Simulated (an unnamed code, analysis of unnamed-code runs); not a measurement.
# Li3VO4 (Pmn2_1): V_O (site 2), q = +1

How does the lattice of Li3VO4 (Pmn2_1) respond to V_O (site 2) at charge +1, and which states lie at the filling edge? The model is a cell of 64 host atoms with 1 O taken out.

Main program and level: unnamed code; plane-wave PAW DFT, PBEsol; relaxation and single points of a defect supercell at fixed charge in a uniform background.

### 1. The structure

The cell holds 63 atoms: 24 Li, 8 V and 31 O. Cell: a = 9.648 Å, b = 9.648 Å, c = 9.648 Å, α = 98.7°, β = 111.7°, γ = 118.7°. It derives from Li3VO4 (space group Pmn2_1). Nearest the centre at fractional (0.370, 0.555, 0.316): V30 at 1.71 Å, Li10 at 1.96 Å, Li5 at 1.96 Å, Li20 at 1.99 Å, O62 at 2.78 Å, O45 at 2.82 Å, O50 at 2.82 Å, Li17 at 2.95 Å. The cell carries charge +1.

Known beforehand: the electronic dielectric constant, (3.25, 3.13, 3.33), and the static one, (6.65, 6.29, 7.70), from a response run on this crystal (DFPT, PBEsol) at that run's own cell.

The cell's shortest repeat is 9.6 Å.

Spin is on, and the cell's moment is fixed at 1 μB.

### 2. Relaxation, PBEsol

Random displacements of about 0.08 Å break the site symmetry at the start, so that the relaxation can reach a distorted minimum if there is one. Forces are taken at the zone centre alone. The cell holds 1 electron fewer than the neutral one, with a uniform background that keeps it neutral on the whole. The electron count is odd, so at least one spin is unpaired; this run locks the moment at 1 μB.

The input, qp1_M1.relax_smeared/input.yaml:

```yaml
crystal:
  lattice:
    - [-6.28601216, 5.41796067, 4.92165736]
    - [6.28601216, -5.41796067, 4.92165736]
    - [6.28601216, 5.41796067, -4.92165736]
  atoms:
    - { symbol: Li, position: [0.33914451, 0.12883353, 0.45779915] }
    - { symbol: Li, position: [0.33914451, 0.62883353, 0.95779915] }
    - { symbol: Li, position: [0.83914451, 0.12883353, 0.95779915] }
    - { symbol: Li, position: [0.83914451, 0.62883353, 0.45779915] }
    - { symbol: Li, position: [0.42103438, 0.38134536, 0.29220085] }
    - { symbol: Li, position: [0.42103438, 0.88134536, 0.79220085] }
    - { symbol: Li, position: [0.92103438, 0.38134536, 0.79220085] }
    - { symbol: Li, position: [0.92103438, 0.88134536, 0.29220085] }
    - { symbol: Li, position: [0.42103438, 0.12883353, 0.03968902] }
    - { symbol: Li, position: [0.42103438, 0.62883353, 0.53968902] }
    - { symbol: Li, position: [0.92103438, 0.12883353, 0.53968902] }
    - { symbol: Li, position: [0.92103438, 0.62883353, 0.03968902] }
    - { symbol: Li, position: [0.33914451, 0.38134536, 0.71031098] }
    - { symbol: Li, position: [0.33914451, 0.88134536, 0.21031098] }
    - { symbol: Li, position: [0.83914451, 0.38134536, 0.21031098] }
    - { symbol: Li, position: [0.83914451, 0.88134536, 0.71031098] }
    - { symbol: Li, position: [0.08861835, 0.25533765, 0.33328069] }
    - { symbol: Li, position: [0.08861835, 0.75533765, 0.83328069] }
    - { symbol: Li, position: [0.58861835, 0.25533765, 0.83328069] }
    - { symbol: Li, position: [0.58861835, 0.75533765, 0.33328069] }
    - { symbol: Li, position: [0.17205696, 0.25533765, 0.91671931] }
    - { symbol: Li, position: [0.17205696, 0.75533765, 0.41671931] }
    - { symbol: Li, position: [0.67205696, 0.25533765, 0.41671931] }
    - { symbol: Li, position: [0.67205696, 0.75533765, 0.91671931] }
    - { symbol: V, position: [0.08546854, 0.00052658, 0.08494196] }
    - { symbol: V, position: [0.08546854, 0.50052658, 0.58494196] }
    - { symbol: V, position: [0.58546854, 0.00052658, 0.58494196] }
    - { symbol: V, position: [0.58546854, 0.50052658, 0.08494196] }
    - { symbol: V, position: [0.16558462, 0.00052658, 0.66505804] }
    - { symbol: V, position: [0.16558462, 0.50052658, 0.16505804] }
    - { symbol: V, position: [0.66558462, 0.00052658, 0.16505804] }
    - { symbol: V, position: [0.66558462, 0.50052658, 0.66505804] }
    - { symbol: O, position: [0.21519257, 0.1676592, 0.27234663] }
    - { symbol: O, position: [0.21519257, 0.6676592, 0.77234663] }
    - { symbol: O, position: [0.71519257, 0.1676592, 0.77234663] }
    - { symbol: O, position: [0.71519257, 0.6676592, 0.27234663] }
    - { symbol: O, position: [0.41314872, 0.32682811, 0.08632061] }
    - { symbol: O, position: [0.41314872, 0.82682811, 0.58632061] }
    - { symbol: O, position: [0.91314872, 0.32682811, 0.58632061] }
    - { symbol: O, position: [0.91314872, 0.82682811, 0.08632061] }
    - { symbol: O, position: [0.21519257, 0.44284594, 0.54753337] }
    - { symbol: O, position: [0.21519257, 0.94284594, 0.04753337] }
    - { symbol: O, position: [0.71519257, 0.44284594, 0.04753337] }
    - { symbol: O, position: [0.71519257, 0.94284594, 0.54753337] }
    - { symbol: O, position: [0.14531257, 0.44284594, 0.97765337] }
    - { symbol: O, position: [0.14531257, 0.94284594, 0.47765337] }
    - { symbol: O, position: [0.64531257, 0.44284594, 0.47765337] }
    - { symbol: O, position: [0.64531257, 0.94284594, 0.97765337] }
    - { symbol: O, position: [0.14531257, 0.1676592, 0.70246663] }
    - { symbol: O, position: [0.14531257, 0.6676592, 0.20246663] }
    - { symbol: O, position: [0.64531257, 0.1676592, 0.20246663] }
    - { symbol: O, position: [0.64531257, 0.6676592, 0.70246663] }
    - { symbol: O, position: [0.37002561, 0.05452162, 0.81550399] }
    - { symbol: O, position: [0.37002561, 0.55452162, 0.31550399] }
    - { symbol: O, position: [0.87002561, 0.05452162, 0.31550399] }
    - { symbol: O, position: [0.87002561, 0.55452162, 0.81550399] }
    - { symbol: O, position: [0.48901763, 0.05452162, 0.43449601] }
    - { symbol: O, position: [0.48901763, 0.55452162, 0.93449601] }
    - { symbol: O, position: [0.98901763, 0.05452162, 0.93449601] }
    - { symbol: O, position: [0.98901763, 0.55452162, 0.43449601] }
    - { symbol: O, position: [0.49050749, 0.32682811, 0.66367939] }
    - { symbol: O, position: [0.49050749, 0.82682811, 0.16367939] }
    - { symbol: O, position: [0.99050749, 0.32682811, 0.16367939] }
    - { symbol: O, position: [0.99050749, 0.82682811, 0.66367939] }
  supercell: [1, 1, 1]
  defects: [{ vacancy: 53 }]
total_charge: 1
basis:
  ecutwfc: 420
  xc_grid: 2
hamiltonian:
  xc: pbesol
kpoints:
  mp_grid: { grid: [1, 1, 1] }
magnetization:
  spin_polarized: true
  initial_magnetization: 1
  spin_locking: { lock_magnetization: hard }
scf:
  occupations: { method: fermi_dirac, width: 0.01 }
  max_iter: 100
output:
  forces: true
  charged_corrections: { epsilon: [3.25, 3.13, 3.33], static_epsilon: [6.65, 6.29, 7.7] }
relax:
  f_tol: 0.01
  max_steps: 80
  random_displacement: { amplitude: 0.08, seed: 7 }
checkpoint:
  write: "../qp1_M1.relax_smeared.run"
  compress: false
  write_wavefunctions: true
  write_every: 100000
```

Command:

```console
$ dft run input.yaml --threads 4 --pin off --max-ram 7536MiB --backend cpu --events-out ev --progress --plain --runs-dir out
```

Numbers of over 12 decimals in the logs are rounded to 6 here.

The program printed:

```text
[... repeated set-up lines and file paths are left out, and long positions are rounded to six places ...]
Engine: dft, aarch64-unknown-linux-gnu
Pseudopotentials: kind: paw
Pseudopotential: Li, paw, valence charge 3, recommended cutoff 420 eV (normal), Li.paw
Pseudopotential: V, paw, valence charge 13, recommended cutoff 420 eV (normal), V.paw
Pseudopotential: O, paw, valence charge 6, recommended cutoff 420 eV (normal), O.paw
Functional definition: PBEsol
  exchange = pbesol_x
  correlation = pbesol_c
Crystal: 63 atoms, lattice volume = 670.475 Å³
Basis set: ecut = 420 eV, 13091 PW (Γ), exchange–correlation on 144×144×144 points (8 copies of the dense FFT grid, shifted against one another)
Bands: 244, of which v1, the nominal top of the filled ones, is band 181 counted from 1 (180 counted from 0)
Symmetry: 1 space group operations
k-points: 1
Non-local potential: Li, projectors of the file, l = 0: 3, l = 1: 2, l = 2: 1
Non-local potential: V, projectors of the file, l = 0: 3, l = 1: 2, l = 2: 3, l = 3: 1
Non-local potential: O, projectors of the file, l = 0: 2, l = 1: 2, l = 2: 1
PAW form: soft (Blöchl's): semilocal exchange-correlation on the pseudo side does not see the compensation charge
PAW frozen core: V, regenerated for the run's functional, and the local potential with it (the file was generated under x = pbe(κ = 0.804, μ = 0.219515), c = pbe(β = 0.066725))
PAW frozen core: O, regenerated for the run's functional, and the local potential with it (the file was generated under x = pbe(κ = 0.804, μ = 0.219515), c = pbe(β = 0.066725))
PAW one-centre angular grid: Li, 110 points (default); XC on 64 Gauss nodes
PAW one-centre angular grid: V, 590 points (default); XC on 64 Gauss nodes
PAW one-centre angular grid: O, 110 points (default); XC on 64 Gauss nodes
Initial density: superposition of atomic densities (chi_scale 0.1, normalization cell, long waves kept (reshape's long-wave potential 0.27 eV rms))
Starting moments: Σ|m| = 1 μB on 63 of 63 sites
Initial wavefunctions: pseudopotential atomic-orbital guess
Functional: x = pbesol(κ = 0.804, μ = 0.123457), c = pbesol(β = 0.046)
SCF iter   1: F=—  HF=-45331.163017 eV  |F-HF|=—  |Δ(HF+E_count)|=         —  Δρ=3.64e-2 (↑3.64e-2 ↓3.54e-2)  dr2=3.82e1  dr2_m=9.52e-2  M=1.000 μB ∫|m|=1.024 μB  β_m=0.30  ethr=3.10e-3  ⟨swp⟩=5.0  Hψ=1584  notcnv=0  defer=34
preconditioner: auto → Resta (q_TF=auto, 2.461 Å⁻¹)  ε∞=5.0  [insulator: Δε(μ)=0.106 eV  Ē_g=11.308 eV  σ=0.010 eV  W_gap=0.99  n_scr=170 (ndim 8)  ℏωp=22.6 eV  f_vac=0.000  D(μ)=1.03/eV (n_scr^D=0)  ε∞_Penn≈5.0]
spin=Collinear: Resta preconditioning applied to the charge; magnetization (m = ρ↑ − ρ↓) channel mixes plain (no charge-response kernel on spin).
SCF iter   2: F=—  HF=-45365.669679 eV  |F-HF|=—  |Δ(HF+E_count)|=    3.45e1  Δρ=2.10e-2 (↑2.10e-2 ↓2.05e-2)  dr2=1.32e1  dr2_m=8.03e-2  M=1.000 μB ∫|m|=1.028 μB  β_m=0.47  ethr=3.10e-3  ⟨swp⟩=3.0  Hψ=1087  notcnv=0  defer=116
SCF iter   3: F=—  HF=-45405.361536 eV  |F-HF|=—  |Δ(HF+E_count)|=    3.97e1  Δρ=9.68e-3 (↑9.55e-3 ↓9.68e-3)  dr2=2.77e0  dr2_m=2.99e-2  M=1.000 μB ∫|m|=1.035 μB  β_m=0.70  ethr=3.10e-3  ⟨swp⟩=2.5  Hψ=804  notcnv=0  defer=116
SCF iter   4: F=—  HF=-45411.395910 eV  |F-HF|=—  |Δ(HF+E_count)|=    6.03e0  Δρ=3.84e-3 (↑3.22e-3 ↓3.84e-3)  dr2=4.33e-1  dr2_m=3.09e-3  M=1.000 μB ∫|m|=1.081 μB  β_m=0.84  ethr=7.68e-4  ⟨swp⟩=2.0  Hψ=744  notcnv=0  defer=116
SCF iter   5: F=—  HF=-45411.510665 eV  |F-HF|=—  |Δ(HF+E_count)|=   1.15e-1  Δρ=1.94e-3 (↑1.94e-3 ↓1.17e-3)  dr2=6.07e-2  dr2_m=1.43e-3  M=1.000 μB ∫|m|=1.133 μB  β_m=0.76  ethr=1.20e-4  ⟨swp⟩=3.0  Hψ=937  notcnv=0  defer=118
SCF iter   6: F=—  HF=-45411.520033 eV  |F-HF|=—  |Δ(HF+E_count)|=         —  Δρ=8.92e-4 (↑8.92e-4 ↓7.73e-4)  dr2=1.92e-2  dr2_m=5.31e-4  M=1.000 μB ∫|m|=1.176 μB  β_m=0.76  ethr=1.68e-5  ⟨swp⟩=3.0  Hψ=863  notcnv=0  defer=118
Mixer restart at iter 6: flushing history
SCF iter   7: F=—  HF=-45411.531429 eV  |F-HF|=—  |Δ(HF+E_count)|=   1.14e-2  Δρ=3.36e-4 (↑3.36e-4 ↓3.30e-4)  dr2=1.95e-3  dr2_m=7.37e-5  M=1.000 μB ∫|m|=1.183 μB  β_m=0.75  ethr=5.33e-6  ⟨swp⟩=2.0  Hψ=789  notcnv=0  defer=118
SCF iter   8: F=—  HF=-45411.531437 eV  |F-HF|=—  |Δ(HF+E_count)|=   7.55e-6  Δρ=1.36e-4 (↑1.36e-4 ↓1.34e-4)  dr2=6.78e-4  dr2_m=1.55e-5  M=1.000 μB ∫|m|=1.186 μB  β_m=0.82  ethr=5.39e-7  ⟨swp⟩=2.0  Hψ=789  notcnv=0  defer=118
SCF iter   9: F=—  HF=-45411.531711 eV  |F-HF|=—  |Δ(HF+E_count)|=   2.75e-4  Δρ=6.23e-5 (↑6.23e-5 ↓6.22e-5)  dr2=1.37e-4  dr2_m=1.46e-7  M=1.000 μB ∫|m|=1.188 μB  β_m=0.91  ethr=1.88e-7  ⟨swp⟩=2.0  Hψ=681  notcnv=0  defer=118
SCF iter  10: F=—  HF=-45411.531772 eV  |F-HF|=—  |Δ(HF+E_count)|=   6.08e-5  Δρ=1.95e-5 (↑1.95e-5 ↓1.85e-5)  dr2=1.30e-5  dr2_m=1.64e-8  M=1.000 μB ∫|m|=1.188 μB  β_m=0.93  ethr=3.81e-8  ⟨swp⟩=2.0  Hψ=738  notcnv=0  defer=118
SCF iter  11: F=—  HF=-45411.531777 eV  |F-HF|=—  |Δ(HF+E_count)|=   5.59e-6  Δρ=1.85e-5 (↑1.85e-5 ↓1.82e-5)  dr2=1.08e-5  dr2_m=3.55e-9  M=1.000 μB ∫|m|=1.188 μB  β_m=0.83  ethr=3.61e-9  ⟨swp⟩=2.0  Hψ=845  notcnv=0  defer=118
SCF iter  12: F=—  HF=-45411.531777 eV  |F-HF|=—  |Δ(HF+E_count)|=   9.56e-8  Δρ=2.90e-6 (↑2.90e-6 ↓2.37e-6)  dr2=1.75e-7  dr2_m=1.54e-8  M=1.000 μB ∫|m|=1.188 μB  β_m=0.92  ethr=3.00e-9  ⟨swp⟩=3.0  Hψ=740  notcnv=0  defer=118
SCF iter  13: F=-45411.531777 eV  HF=-45411.531777 eV  |F-HF|=1.78e-7  |Δ(HF+E_count)|=   1.02e-7  Δρ=2.69e-6 (↑2.58e-6 ↓2.69e-6)  dr2=1.96e-7  dr2_m=2.35e-10  M=1.000 μB ∫|m|=1.188 μB  ethr=4.86e-11  ⟨swp⟩=1.0  Hψ=1279  notcnv=0
SCF 1 converged in 13 iterations: F = -45411.531777 eV  dr2 = 1.96e-7
  greatest PAW one-centre occupation: 1.000 electrons in one spin orbital (limit 2), on the Li atom at site 12 (counted from 0), in its partial waves of l = 0
relax step   1: F+E_penalty+E_count = -45411.53177731 eV  Δ(F+E_penalty+E_count) = +0.000e0 eV  max|allowed force component| = 6.231e0 eV/Å  Δτ_max = 0.0000 Å  (13 SCF iters, dr2 threshold 2.50e-6 eV, accepted)
[... the SCF cycles and remarks between the steps are left out from here to the last step ...]
relax step   2: F+E_penalty+E_count = -45414.27320278 eV  Δ(F+E_penalty+E_count) = -2.741e0 eV  max|allowed force component| = 2.678e0 eV/Å  Δτ_max = 0.1963 Å  (7 SCF iters, dr2 threshold 1.00e-4 eV, accepted)
relax step   3: F+E_penalty+E_count = -45415.24227824 eV  Δ(F+E_penalty+E_count) = -9.691e-1 eV  max|allowed force component| = 4.554e-1 eV/Å  Δτ_max = 0.1949 Å  (8 SCF iters, dr2 threshold 1.00e-4 eV, accepted)
relax step   4: F+E_penalty+E_count = -45415.34544664 eV  Δ(F+E_penalty+E_count) = -1.032e-1 eV  max|allowed force component| = 2.045e-1 eV/Å  Δτ_max = 0.1870 Å  (7 SCF iters, dr2 threshold 1.30e-5 eV, accepted)
relax step   5: F+E_penalty+E_count = -45415.36904273 eV  Δ(F+E_penalty+E_count) = -2.360e-2 eV  max|allowed force component| = 6.173e-2 eV/Å  Δτ_max = 0.0504 Å  (8 SCF iters, dr2 threshold 2.61e-6 eV, accepted)
relax step   6: F+E_penalty+E_count = -45415.37117021 eV  Δ(F+E_penalty+E_count) = -2.127e-3 eV  max|allowed force component| = 2.254e-2 eV/Å  Δτ_max = 0.0137 Å  (8 SCF iters, dr2 threshold 3.47e-7 eV, accepted)
SCF iter   1: F=—  HF=-45415.371796 eV  |F-HF|=—  |Δ(HF+E_count)|=         —  Δρ=1.39e-4 (↑1.39e-4 ↓1.29e-4)  dr2=2.95e-4  dr2_m=9.50e-6  M=1.000 μB ∫|m|=1.214 μB  β_m=0.65  ethr=7.43e-7  ⟨swp⟩=4.0  Hψ=1042  notcnv=0  defer=116
SCF iter   2: F=—  HF=-45415.371449 eV  |F-HF|=—  |Δ(HF+E_count)|=   3.46e-4  Δρ=5.32e-5 (↑5.32e-5 ↓5.29e-5)  dr2=4.66e-5  dr2_m=1.38e-6  M=1.000 μB ∫|m|=1.214 μB  β_m=0.59  ethr=8.16e-8  ⟨swp⟩=2.0  Hψ=784  notcnv=0  defer=116
SCF iter   3: F=—  HF=-45415.371454 eV  |F-HF|=—  |Δ(HF+E_count)|=   5.16e-6  Δρ=1.73e-5 (↑1.68e-5 ↓1.73e-5)  dr2=7.34e-6  dr2_m=9.84e-8  M=1.000 μB ∫|m|=1.214 μB  β_m=0.70  ethr=1.29e-8  ⟨swp⟩=2.0  Hψ=701  notcnv=0  defer=116
SCF iter   4: F=—  HF=-45415.371457 eV  |F-HF|=—  |Δ(HF+E_count)|=   2.13e-6  Δρ=4.86e-6 (↑4.86e-6 ↓4.75e-6)  dr2=9.70e-7  dr2_m=2.62e-9  M=1.000 μB ∫|m|=1.214 μB  β_m=0.85  ethr=2.03e-9  ⟨swp⟩=2.0  Hψ=804  notcnv=0  defer=116
SCF iter   5: F=—  HF=-45415.371457 eV  |F-HF|=—  |Δ(HF+E_count)|=   5.46e-7  Δρ=1.66e-6 (↑1.66e-6 ↓1.64e-6)  dr2=9.98e-8  dr2_m=7.70e-11  M=1.000 μB ∫|m|=1.214 μB  β_m=0.90  ethr=2.69e-10  ⟨swp⟩=2.0  Hψ=848  notcnv=0  defer=116
SCF iter   6: F=—  HF=-45415.371457 eV  |F-HF|=—  |Δ(HF+E_count)|=   2.04e-9  Δρ=7.61e-7 (↑7.61e-7 ↓7.19e-7)  dr2=1.58e-8  dr2_m=2.72e-11  M=1.000 μB ∫|m|=1.214 μB  β_m=0.95  ethr=2.76e-11  ⟨swp⟩=2.0  Hψ=848  notcnv=0  defer=116
SCF iter   7: F=-45415.371457 eV  HF=-45415.371457 eV  |F-HF|=1.87e-8  |Δ(HF+E_count)|=   1.65e-8  Δρ=7.34e-7 (↑7.34e-7 ↓7.33e-7)  dr2=2.20e-8  dr2_m=2.01e-12  M=1.000 μB ∫|m|=1.214 μB  ethr=4.38e-12  ⟨swp⟩=1.0  Hψ=1344  notcnv=0
SCF 7 converged in 7 iterations: F = -45415.371457 eV  dr2 = 2.20e-8
relax step   7: F+E_penalty+E_count = -45415.37145717 eV  Δ(F+E_penalty+E_count) = -2.870e-4 eV  max|allowed force component| = 5.857e-3 eV/Å  Δτ_max = 0.0041 Å  (7 SCF iters, accepted)
NSCF: frozen V_eff on 1 k-points
the band table was solved once a step of the walk had ended and its energy, with any forces and stress, was formed, with the checks that follow a solve (1922 applications of the Hamiltonian). They found nothing against the state; [...]
SCF converged after 7 iterations
Stability checked in part: among states of this total moment the steps that led to this state did not find it unstable. No probe was made; neither looks for a lower state of another moment (fixed_total_moment; see scf.lower_state_search)
Magnetization: 1.0000 μB (181.0000 up, 180.0000 down)
Absolute magnetization: 1.2150 μB (∫|ρ↑−ρ↓|, with the PAW one-centre terms)
Spin contamination: 0.0066 ħ² per cell (⟨S²⟩ above its minimum at these occupations)
Per-site moments (μB) at R_I (Å): [(4.417889799498384e-5, 0.799895), (-8.892849318021147e-5, 0.797984), (-0.00012576, 0.801044), [... 60 left out ...]
Free energy (F): -45415.371457 eV
Harris-Foulkes:  -45415.371457 eV  (|F-HF|=1.87e-8)
Internal energy: -45415.371457 eV  (E = F + TS)
E sigma→0 (E₀):  -45415.371457 eV
Fermi energy:    5.420414 (↑ 5.569593, ↓ 4.540027) eV
--- Per-component energies (eV) ---
  E_band       = -4940.448924
  E_kinetic    = 8648.968671
  E_local      = -29329.039519  (includes V_loc(G=0)·N_el)
  E_nonlocal   = 312.445395
  E_hartree    = 11454.330929
  E_xc         = -3551.729540
  E_vxc        = -4550.081264  (∫ρ·V_xc dr)
  E_paw        = -13862.884798  (= ΣΔE_a)
  E_vpaw       = -2931.477282  (= ΣTr[D̂ρ^β])
  E_aug_tail   = 0.078864  (compensation charges beyond the density's cutoff)
  E_ewald      = -19089.832817
  E_core_change = 2.291358  (= ΣΔE_core)
  E_smearing   = -0.000000  (= −TS)
  E_closure    = 0.000000  (closes the sum)
  E_deformation_potential = 14.871029  (in the stress; not in F)
  Σ components = -45415.371457   (vs F -45415.371457, Δ=0.00e0)
--- Forces (eV/Å), atoms counted from 1 ---
  atom   1  Li     0.00029311    -0.00006346    -0.00052023
  atom   2  Li     0.00032748    -0.00047411    -0.00050214
  [... 2 atoms left out ...]
  atom   5  Li    -0.00120928    -0.00009395     0.00038207
  [... 4 atoms left out ...]
  atom  10  Li     0.00212870    -0.00028746     0.00087348
  [... 6 atoms left out ...]
  atom  17  Li    -0.00035092     0.00132772     0.00000729
  [... 2 atoms left out ...]
  atom  20  Li     0.00058191     0.00093923    -0.00202233
  [... 9 atoms left out ...]
  atom  30  V     -0.00078299    -0.00204983    -0.00027367
  [... 6 atoms left out ...]
  atom  37  O      0.00022204    -0.00104835     0.00057479
  [... 7 atoms left out ...]
  atom  45  O      0.00027781     0.00127967    -0.00026962
  [... 4 atoms left out ...]
  atom  50  O      0.00047063     0.00110638     0.00016839
  [... 10 atoms left out ...]
  atom  61  O      0.00016643     0.00165125     0.00117463
  atom  62  O      0.00028758    -0.00015170     0.00044254
  [... 1 atom left out ...]
  max |Σ_I F_I| component: 3.56e-5 eV/Å
--- Charged-cell corrections in eV (Makov–Payne, q = +1.000 e, ε = [6.650, 6.290, 7.700]) ---
  F (periodic)     = -45415.371457  (uncorrected; the corrections below are reported, never added to it)
  E_corr1          = +0.345639  (monopole, q²α_M/2ε̄L, of the cell on which ε is isotropic)
  F Makov-Payne    = -45415.025818  (F + E_corr1; no measured alignment; for a localised charge, not one spread in a band: unchecked)
  no potential alignment in this run, which stands beside a crystal: run the host's input off dft write-host-input, and read the two finished runs by dft place-levels (neither reads a slab, a wire or a sheet, whose cell leaves a vacuum)
--- Band table (eV) ---
  k-point 0 ↑: bands = ["-60.1036", "-59.8861", "-59.8318", "-59.8318", [... 236 left out ...] "13.2266", "13.4704", "13.6018", "13.6670"]
  k-point 0 ↓: bands = ["-59.8829", "-59.8306", "-59.8306", "-59.8146", [... 236 left out ...] "13.2989", "13.5000", "13.6721", "13.7460"]
--- Relaxed structure (7 steps of the walk, 7 accepted, 0 SCFs on fresh bases) ---
  F+E_penalty+E_count = -45415.37145717 eV   max|allowed force component| = 5.857e-3 eV/Å
  atoms:
    - { symbol: Li, position: [0.337426, 0.127982, 0.459180] }
    - { symbol: Li, position: [0.338205, 0.629822, 0.953242] }
    [... 2 atoms left out ...]
    - { symbol: Li, position: [0.426165, 0.350869, 0.288296] }
    [... 4 atoms left out ...]
    - { symbol: Li, position: [0.426151, 0.638931, 0.576294] }
    [... 6 atoms left out ...]
    - { symbol: Li, position: [0.080793, 0.245838, 0.336046] }
    [... 2 atoms left out ...]
    - { symbol: Li, position: [0.648517, 0.811837, 0.337735] }
    [... 9 atoms left out ...]
    - { symbol: V, position: [0.141611, 0.495769, 0.146947] }
    [... 6 atoms left out ...]
    - { symbol: O, position: [0.410419, 0.327963, 0.086685] }
    [... 7 atoms left out ...]
    - { symbol: O, position: [0.144139, 0.442492, 0.973096] }
    [... 4 atoms left out ...]
    - { symbol: O, position: [0.144121, 0.672138, 0.202727] }
    [... 10 atoms left out ...]
    - { symbol: O, position: [0.483041, 0.824501, 0.159604] }
    - { symbol: O, position: [0.990164, 0.325649, 0.165614] }
    [... 1 atom left out ...]
```

Elapsed: 77 s, on 4 threads of Arm Neoverse V1, shared host; peak memory 1.4 GiB; 4.9 min of CPU time.

Relaxation path:

```tsv
step	energy less that of the first step (eV)	largest force component (eV/Å)
1	0.0000	6.2308
2	-2.7414	2.6780
3	-3.7105	0.4554
4	-3.8137	0.2045
5	-3.8373	0.0617
6	-3.8394	0.0225
7	-3.8397	0.0059
```

The atoms that moved most (Å, from the sites as typed, ahead of the random displacement, the mean shift of all atoms taken out):

```tsv
atom	dx	dy	dz	length
Li20	0.000	0.052	0.553	0.555
Li5	-0.255	0.182	-0.104	0.330
Li10	0.255	0.181	-0.103	0.329
V30	0.000	-0.192	-0.050	0.199
O54	0.000	0.001	-0.127	0.127
Li17	0.000	0.034	-0.097	0.103
Li11	0.045	0.032	0.024	0.060
Li8	-0.045	0.031	0.024	0.060
```

The largest force component ends at 0.0059 eV/Å, within the tolerance of 0.01 eV/Å. The energy fell by 3.84 eV, counted from the randomly displaced start.

The atoms nearest to the centre after the run:

```tsv
atom	distance (Å)
V30	1.923
Li5	2.279
Li10	2.289
Li20	2.539
O62	2.785
O45	2.859
O50	2.866
Li17	3.052
```

[end of part 1 of 2]

[Logs are printed without paths, hosts, clocks, repeated set-up lines and the standing remarks that a program may print on its own settings, such as how far it seeks lower states.]

[Hosts, paths, dates, database ids (printed as entryN), source tags and the programs' standing remarks are cut or masked in the printed files.]

[A defect's name tells the site on which it was built; relaxed atoms can leave that site.]

[For some hosts the program warned that the k-mesh of the response run may be too coarse for force constants and the static dielectric constant; such warnings are not shown here.]
